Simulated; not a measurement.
# Static dielectric constant and longitudinal phonon frequencies of 4H-SiC along the c axis

Vertical power devices in silicon carbide hold their blocking field nearly along the c axis, so the static dielectric constant in that direction sets their depletion width and capacitance. The longitudinal frequencies set the energies at which electrons exchange energy with the polar lattice. The space group P6₃mc with 8 atoms in the cell identifies the polytype as 4H. It has three infrared-active modes polarised along c, and we ask what they give together and what is lost by treating each one alone.

## One field, several oscillators

In the harmonic approximation, without damping, a polar mode with normal coordinate $Q_j$ and mode charge $p_j=\sum Z^*e/\sqrt{M}$ obeys

$$\ddot Q_j=-\omega_j^2Q_j+p_jE .$$

It adds $p_jQ_j/\Omega$ to the polarisation, where $\Omega$ without an index is the cell volume. The electrons are taken to follow the field at once and contribute $\varepsilon_\infty$; the cell is clamped. Solving for $Q_j$ at frequency $\omega$ gives

$$\varepsilon(\omega)=\varepsilon_\infty+\sum_j\frac{\Omega_j^2}{\omega_j^2-\omega^2},\qquad \Omega_j^2=\frac{S_je^2}{\varepsilon_0\,\Omega\,u},$$

with $S_j$ the squared mode charge in units of $e^2/u$.

A longitudinal mode has $D=0$, hence $\varepsilon(\omega)=0$. Its field is $E=-\sum_jp_jQ_j/(\varepsilon_0\varepsilon_\infty\Omega)$. Put back into the equation of motion, this gives

$$\omega^2Q_i=\omega_i^2Q_i+\sum_j\frac{\Omega_i\Omega_j}{\varepsilon_\infty}Q_j ,$$

where $\Omega_i$ carries the sign of $p_i$. The diagonal terms alone are the isolated-mode formula, $\omega_L^2=\omega_j^2+\Omega_j^2/\varepsilon_\infty$. The off-diagonal terms couple the modes through their common field.

Between two poles $\varepsilon$ rises from $-\infty$ to $+\infty$, so exactly one zero lies between neighbouring transverse frequencies, and one more lies above the last. Writing $\varepsilon(\omega)$ as a product over its zeros and poles and setting $\omega=0$ gives the generalised Lyddane-Sachs-Teller relation, $\varepsilon(0)=\varepsilon_\infty\prod_j(\omega_{Lj}/\omega_j)^2$.

## Data for 4H-SiC

| quantity | symbol | value | unit | origin |
| --- | --- | --- | --- | --- |
| volume of the primitive cell | $\Omega$ | 82.210 | Å³ | computed [1] |
| electronic dielectric constant along this axis | $\varepsilon_\infty$ | 7.269 | – | computed [1] |
| transverse frequency of polar mode 1 | $\omega_1$ | 604.9 | cm⁻¹ | computed [1] |
| oscillator strength of mode 1, the squared mode charge (Σ Z* e/√M)² | $S_1$ | 0.00763 | e²/u | computed [1] |
| transverse frequency of polar mode 2 | $\omega_2$ | 780.7 | cm⁻¹ | computed [1] |
| oscillator strength of mode 2, the squared mode charge (Σ Z* e/√M)² | $S_2$ | 3.694 | e²/u | computed [1] |
| transverse frequency of polar mode 3 | $\omega_3$ | 834.4 | cm⁻¹ | computed [1] |
| oscillator strength of mode 3, the squared mode charge (Σ Z* e/√M)² | $S_3$ | 0.01363 | e²/u | computed [1] |

[1] Computed: unnamed code, DFT PBE+D3(BJ), scalar-relativistic, plane waves, PAW.

Constants: $e$ = 1.6022×10⁻¹⁹ C; $u$ = 1.6605×10⁻²⁷ kg; $e^2/4\pi\varepsilon_0$ = 14.4 eV Å; $c$ = 2.9979×10⁸ m/s.

The starting structure of the calculation came from the Materials Project. The settings were these:

The runs behind the computed values (settings):

| task | program | k mesh | cutoff | occupations | volume an atom (Å³) | gap on the mesh (eV) |
| --- | --- | --- | --- | --- | --- | --- |
| phonons by linear response | unnamed code | 9×9×4 | 420 eV | fixed | 10.276 | 2.34 |

Mode 2 carries almost all the strength. Modes 1 and 3 are folded modes: in cubic stacking they would lie away from the zone centre and have no net dipole. In 4H the bilayers are not all equivalent, and a small dipole survives.

## Strengths and static constant

With frequencies in wavenumbers, the conversion factor is

$$K=\frac{e^2}{\varepsilon_0\,u\,\text{Å}^3(2\pi c)^2}
=\frac{4\pi\times14.4\times1.6022\times10^{-19}}{1.6605\times10^{-27}\times10^{-20}\,(2\pi\times2.9979\times10^{8}\times100)^2}
=4.9210\times10^{7}\ \text{cm}^{-2}\,\text{Å}^3\,u/e^2 .$$

Here $1.6022\times10^{-19}$ turns eV into J, $10^{-20}$ turns Å² into m², and the factor 100 turns m⁻¹ into cm⁻¹. Then $\Omega_j^2=KS_j/\Omega$:

$$\Omega_1^2=\frac{4.9210\times10^{7}\times0.00763}{82.210}=4567\ \text{cm}^{-2}$$

$$\Omega_2^2=\frac{4.9210\times10^{7}\times3.694}{82.210}=2.211\times10^{6}\ \text{cm}^{-2}$$

$$\Omega_3^2=\frac{4.9210\times10^{7}\times0.01363}{82.210}=8159\ \text{cm}^{-2}$$

The static constant is the value at $\omega=0$:

$$\varepsilon(0)=7.269+\frac{4567}{604.9^2}+\frac{2.211\times10^{6}}{780.7^2}+\frac{8159}{834.4^2}
=7.269+0.01248+3.628+0.01172=10.92 .$$

## Longitudinal frequencies

Taken alone, the strongest and the highest mode give

$$\omega_{L2}^{\rm alone}=\sqrt{780.7^2+\frac{2.211\times10^{6}}{7.269}}=955.9\ \text{cm}^{-1}$$

$$\omega_{L3}^{\rm alone}=\sqrt{834.4^2+\frac{8159}{7.269}}=835.1\ \text{cm}^{-1}$$

For the coupled modes we look for sign changes of the full $\varepsilon(\omega)$ in intervals that contain no pole:

ε(ω) a little below and above each zero (arithmetic):

| zero | ω below (cm⁻¹) | ε | ω above (cm⁻¹) | ε |
| --- | --- | --- | --- | --- |
| 1 | 605.06 | −7.2129 | 605.20 | 3.8038 |
| 2 | 834.05 | −4.4384 | 834.21 | 7.4042 |
| 3 | 954.86 | −0.091992 | 958.86 | 0.090094 |

Halving each interval repeatedly, and keeping the half in which the sign changes, gives $\omega_{L1}=605.1$, $\omega_{L2}=834.1$ and $\omega_{L3}=956.9$ cm⁻¹. The product relation checks the roots:

$$7.269\left(\frac{605.1}{604.9}\times\frac{834.1}{780.7}\times\frac{956.9}{834.4}\right)^2=10.92 .$$

| step | symbol | value | unit |
| --- | --- | --- | --- |
| factor from strength over volume to squared wavenumber | $K$ | 4.9210×10⁷ | cm⁻² Å³ u/e² |
| squared ionic plasma frequency of mode 1 | $\Omega_1^2$ | 4567 | cm⁻² |
| squared ionic plasma frequency of mode 2 | $\Omega_2^2$ | 2.211×10⁶ | cm⁻² |
| squared ionic plasma frequency of mode 3 | $\Omega_3^2$ | 8159 | cm⁻² |
| static dielectric constant | $\varepsilon(0)$ | 10.92 | – |
| longitudinal frequency of the strongest mode (2) taken alone | $\omega_{L2}^{\rm alone}$ | 955.9 | cm⁻¹ |
| longitudinal frequency of the highest mode (3) taken alone | $\omega_{L3}^{\rm alone}$ | 835.1 | cm⁻¹ |
| zero number 1 of ε(ω) | $\omega_{L1}$ | 605.1 | cm⁻¹ |
| zero number 2 of ε(ω) | $\omega_{L2}$ | 834.1 | cm⁻¹ |
| zero number 3 of ε(ω) | $\omega_{L3}$ | 956.9 | cm⁻¹ |
| check: generalised Lyddane-Sachs-Teller product times ε∞ | $\varepsilon_\infty\prod(\omega_L/\omega)^2$ | 10.92 | – |

## What the isolated treatment misses

| quantity | model | reference value | unit | model less reference |
| --- | --- | --- | --- | --- |
| strongest mode taken alone, against the diagonalisation of the dynamical matrix with the macroscopic field (longitudinal mode next above it) | 955.9 | 834.1 (a) | cm⁻¹ | +122 (+14.6 %) |
| highest mode taken alone, against the diagonalisation of the dynamical matrix with the macroscopic field (highest of these longitudinal modes) | 835.1 | 956.8 (a) | cm⁻¹ | −122 (−12.7 %) |
| highest zero of ε(ω), against the diagonalisation of the dynamical matrix with the macroscopic field | 956.9 | 956.8 (a) | cm⁻¹ | +0.10 (+0.0 %) |
| static dielectric constant, against the relaxed-ion tensor of the same run | 10.92 | 10.92 (a) | – | 0 (+0.0 %) |

(a) Full calculation, as in [1].

The reference is the diagonalisation of the dynamical matrix with the macroscopic field, from the same run. The agreement of the highest zero and of $\varepsilon(0)$ therefore checks units and bookkeeping, not the accuracy of the inputs.

The two misses of 122 cm⁻¹ come from pairing the modes in order of frequency. The strong mode alone lands above mode 3, so the order of the two longitudinal modes is exchanged. Paired by character, 955.9 belongs with the zero at 956.9 and 835.1 with the one at 834.1: the isolated values are about 1 cm⁻¹ too low and about 1 cm⁻¹ too high.

The matrix shows why the error is so small. The coupling of modes 2 and 3 is roughly $2\times10^4$ cm⁻², while their squared isolated frequencies differ by roughly $2\times10^5$ cm⁻². The modes mix by about a tenth in amplitude and repel each other by about 1 cm⁻¹. For mode 1 the isolated formula gives an upward shift of roughly 0.5 cm⁻¹, against 0.2 cm⁻¹ from the zero.

The isolated formula does get the sign of the shift of mode 3 wrong. It puts the longitudinal frequency 0.7 cm⁻¹ above the transverse one, whereas the zero lies 0.3 cm⁻¹ below it, because the strong mode makes the background dielectric function negative there. Two weak modes would disturb each other this way only if they lay very close together. Two strong modes of similar strength and nearly equal frequency would mix fully, and the formula would then fail under any pairing.

For light polarised along c, $\varepsilon$ is negative from 780.7 to 956.9 cm⁻¹ except in the narrow gap between 834.1 and 834.4 cm⁻¹. Damping should reduce that gap to a shallow dip in the high reflectivity of the band.

## Trust in the values, and the next calculation

The main doubt lies in $\varepsilon_\infty$, which semilocal functionals usually overestimate, for such a semiconductor by roughly 5 to 10 %. Lowering it by 10 % would take about 0.7 off $\varepsilon(0)$ and raise the highest longitudinal frequency by roughly 17 cm⁻¹, far more than the error of the isolated treatment. An error of 2 % in $\omega_2$ would change the lattice part of $\varepsilon(0)$ by about 4 %, or some 0.15. The weak modes hardly matter to it.

The crystal is also piezoelectric. At frequencies low enough for the cell to strain, the constant is somewhat larger than the clamped value; the stiffness of the lattice suggests that the addition is small.

The next step would be a hybrid-functional calculation of $\varepsilon_\infty$, the mode charges and the phonons. We expect it to lower $\varepsilon_\infty$ and with it $\varepsilon(0)$, and to raise the highest longitudinal frequency. The longitudinal partner of mode 3 should stay close to its transverse frequency, since its strength is so small.

Wall times in the study that this comes from, which may hold more runs than are used here (PBE+D3(BJ), SiC, 8 atoms, k-mesh 9×9×4, cutoff 420 eV), all on 4 threads of Arm Neoverse N1, shared host:

| run | runs | wall time |
| --- | --- | --- |
| cell relaxation | 2 | 20 to 42 s each |
| DFPT phonons and Raman tensors | 1 | 38 min |
